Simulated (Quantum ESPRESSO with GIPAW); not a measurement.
# Solid-state NMR of KRb2ScF6 by GIPAW, part 2 of 2

Aim: the magnetic shielding of every site in KRb2ScF6.

Quantum ESPRESSO with GIPAW; PBEsol.

So far. Step 2 (Self-consistent run): It converged in 12 cycles to an estimated accuracy of 2e-11 Ry, on 6 irreducible k-points.

## Step 3: Shieldings (continued)

Level of this step: DFT, PBEsol, plane-wave PAW (pslibrary 1.0.0 recipes), scalar-relativistic, GIPAW shieldings (Quantum ESPRESSO with GIPAW).

The f-sum rule is met to 0.017 of 78.3 (0.02 %). Converged shieldings require that this miss be small, but a small miss does not prove them.

From the symmetric part of each tensor, with principal values σ11 ≤ σ22 ≤ σ33: σ_iso is their mean, the span is σ33 − σ11 and the skew 3(σ_iso − σ22)/span. (gipaw.x prints an anisotropy in another convention.)

| site | atom no. | atoms in cell | σ_iso (ppm) | span (ppm) | skew |
| --- | --- | --- | --- | --- | --- |
| Rb | 1 | 2 | 3189 | 36 | 1.00 |
| Sc | 3 | 1 | 747 | 6 | 1.00 |
| K | 4 | 1 | 1172.5 | 16.2 | 1.00 |
| F(1) | 5 | 4 | 158.0 | 239.7 | 0.96 |
| F(2) | 9 | 2 | 162.4 | 269.5 | 1.00 |

The macroscopic shape term is switched off. For a spherical sample the valence susceptibility of this run would add about 7 ppm to every site, a rough estimate, since the susceptibility converges slowly and lacks part of the PAW terms. Differences within the crystal don't depend on it, but shieldings of different compounds can't be compared to better than a few ppm without it.

An axis of order three or more runs through Rb, Sc, K and F(2), so two principal values coincide and the skew is ±1. In this run the largest span is that of F(2) (site symmetry 4), with principal values 72.6, 72.6 and 342.0 ppm. On F(1) the most shielded direction lies along its short bond to Sc: a field along the bond can't mix the bonding orbital with those across it, so the paramagnetic term is smallest there.

45Sc, 39K and 87Rb also have a quadrupolar coupling here. It is not given: on PAW files the efg job of this gipaw.x leaves out the augmentation charge of neighbouring atoms and can miss by tens of per cent.

## Step 4: Sites, surroundings and shifts

Covalently bonded atoms count as neighbours within 1.18 times the sum of their radii. Otherwise a cation's neighbours lie within 1.2 times its shortest bond (1.3 for large cations, each anion's radius taken off where they differ), and an anion's are the cations that count it.

| site | atom no. | atoms in cell | surroundings | bonds (Å) | σ_iso (ppm) |
| --- | --- | --- | --- | --- | --- |
| Rb | 1 | 2 | RbF12 | 2.87 to 3.57 | 3189 |
| Sc | 3 | 1 | ScF6 | 2.01 to 2.02 | 747 |
| K | 4 | 1 | KF6 | 2.50 to 2.59 | 1172.5 |
| F(1) | 5 | 4 | bound to ScKRb4 | 2.02 to 3.57 | 158.0 |
| F(2) | 9 | 2 | bound to ScKRb4 | 2.01 to 3.19 | 162.4 |

The 2 F sites spread over 4.3 ppm in shielding, from F(1) (least shielded) to F(2).

Simulated spectrum: 19F MAS at 62.5 kHz, 9.4 T (376.7 MHz), lines broadened by 2 ppm; the axis counts ppm from the isotropic position of F(2), as −Δσ; rigid lattice, with dipolar and J couplings left out. Its lines over 1.5 % of the strongest:

| offset (ppm) | area |
| --- | --- |
| 170.2 | 0.07 |
| 165.9 | 0.05 |
| 4.3 | 1.00 |
| 0.0 | 0.48 |
| -161.6 | 0.05 |
| -165.9 | 0.03 |

Spinning sidebands lie 165.9 ppm apart.

At this broadening the 2 isotropic lines are resolved; in a real sample the residual dipolar coupling among these abundant spins may hide that.

## Step 5: Cost against result

Each row names what was changed: another mesh tests the sampling of the zone; another functional shows how far the paramagnetic term hangs on the exchange-correlation form.

Changes of σ_iso (ppm) against the run above (PBEsol, cutoffs 60 and 410 Ry, mesh 3×3×3, 29 min). Times are CPU times of pw.x and gipaw.x together, on 4 MPI ranks of Arm Neoverse V2, shared host; on a shared host they are rough.

| run | CPU time | f-sum miss | Rb | Sc | K | F(1) | F(2) |
| --- | --- | --- | --- | --- | --- | --- | --- |
| mesh 4×4×4 | 65 min | 0.016 | +0.2 | +0.0 | +0.1 | +0.1 | +0.1 |
| LDA | 29 min | 0.017 | -23.3 | -21.6 | -14.5 | -13.7 | -13.6 |

The largest move is -23.3 ppm, on Rb, from LDA.

## Step 6: What goes wrong with a poor setting

For contrast, the same job on a spoilt input.

Contents of nmr.in:

```
&inputgipaw
  job = 'nmr'
  prefix = 'x'
  tmp_dir = './tmp/'
  restart_mode = 'from_scratch'
  verbosity = 'low'
  q_gipaw = 1
  spline_ps = .true.
  conv_threshold = 1.0d-11
  use_nmr_macroscopic_shape = .false.
  pawproj(1) = .true.
  pawproj(2) = .true.
  pawproj(3) = .true.
  pawproj(4) = .true.
/
```

The run is started by

```
> mpirun -np 4 gipaw.x -in nmr.in > nmr.out
```

Output:

```text
[banner, memory and clock lines left out]
[a note of our patched build left out]

     Parallelizing q-star over 1 images

     IMPORTANT: XC functional enforced from input :
     Exchange-correlation= PBESOL
                           (   1   4  10   8   0   0   0)
     Any further DFT definition will be discarded
     Please, verify this is what you really want

     Check: negative core charge=   -0.000004
[...]
projs nearly linearly dependent: l=0  n1,n2= 1, 2  s=  0.99580793
[...]
projs nearly linearly dependent: l=0  n1,n2= 1, 2  s=  0.99583929
[...]
alpha_pv=     90.5520 eV

     spline_ps is .false., expect some extrapolation errors

     q-space interpolation up to    72.00 Rydberg

     GIPAW job: nmr
     NMR macroscopic correction: no
[...]
Computing the magnetic susceptibility     isolve=0    ethr=  0.1000E-10
     Starting from scratch
     k-point #    1 of     6      pool #  1    cpu time:       2.1
     ATTENTION: ik=   1  ibnd= 35  eigenvalues differ too much!
[...]
Atom  2  Rb  pos: (  0.499636 -0.000000  0.353811)  Total sigma:        2572.15
[...]
Atom  3  Sc  pos: (  0.000000  0.000000  0.000000)  Total sigma:         857.77
[...]
Sc      3    anisotropy:    149.78    eta:    0.0000
[...]
Atom  4  K   pos: (  0.000000  0.000000  0.707621)  Total sigma:         914.77
[...]
K       4    anisotropy:     50.19    eta:    0.0000
[...]
Atom  5  F   pos: ( -0.226324  0.338162  0.707621)  Total sigma:          76.16
[...]
F       5    anisotropy:    -95.66    eta:    0.3895
[...]
Atom  6  F   pos: (  0.338162  0.226324  0.707621)  Total sigma:          76.16
[...]
Atom  7  F   pos: (  0.725960  0.161474  0.000000)  Total sigma:          76.16
[...]
Atom  8  F   pos: (  0.161474  0.273312 -0.000000)  Total sigma:          76.16
[...]
Atom  9  F   pos: (  0.000000 -0.000000  1.099898)  Total sigma:          47.63
[...]
F       9    anisotropy:     87.72    eta:    0.0000
[...]
Atom 10  F   pos: ( -0.000000  0.000000  0.315344)  Total sigma:          47.63
[...]
```

It took 6.7 min on 4 MPI ranks of Arm Neoverse V2, shared host; peak memory 0.77 GiB; 27 min of CPU time.

The run ends without an error, but the fault (a field wave vector far too long) moves σ_iso of Rb by -616.6 ppm (both without the shape term); the f-sum rule is missed by 0.81 electrons. Its numbers are not to be used. The field is then no longer uniform over the cell, and the limit q → 0 is not reached.

## Step 7: Outcome

```
19F shielding without shape term  : 158.0, 162.4 ppm
45Sc shielding without shape term : 747 ppm
39K shielding without shape term  : 1172.5 ppm
87Rb shielding without shape term : 3189 ppm
```

In words: 19F has 2 sites, in the ratio 2:1: F(1) (bound to ScKRb4) at a shielding of 158.0 and F(2) (bound to ScKRb4) at a shielding of 162.4 ppm, shape term left out. A shift needs a reference, δ = σ_ref − σ, fixed on measured compounds; for 19F of this kind at this level too few were at hand, or they scattered too widely about a line, so none is given. Going to mesh 4×4×4 changes no isotropic shielding by more than 0.25 ppm, so the main run is converged in that respect. A higher cutoff was not carried through on these files. The largest change with the functional is 23.3 ppm in absolute shielding; part of that drops out once each functional has its own reference line. Semilocal functionals place the empty 3d states of Sc too low, which is known to deshield neighbouring F too much. The scalar-relativistic files are used with non-relativistic response operators, which weighs most on the heavy atoms' own shieldings. This build of gipaw.x prints that it is not audited and that its numbers are no references by themselves. It also reports spline_ps as false although the input sets it; why was not traced.

[Banner, clock, file and message-heading lines were taken out of the pw.x and gipaw.x logs.]

[Logs are printed without paths, hosts, clocks, repeated set-up lines and the standing remarks that a program may print on its own settings, such as how far it seeks lower states.]

[Hosts, paths, dates, database ids (printed as entryN), source tags and the programs' standing remarks are cut or masked in the printed files.]

[Where no reference line passes its bar on scatter, no shift is given, so a measured shift of this compound may stand uncompared.]

[This study's Quantum ESPRESSO runs used a patched development version (8.0dev).]
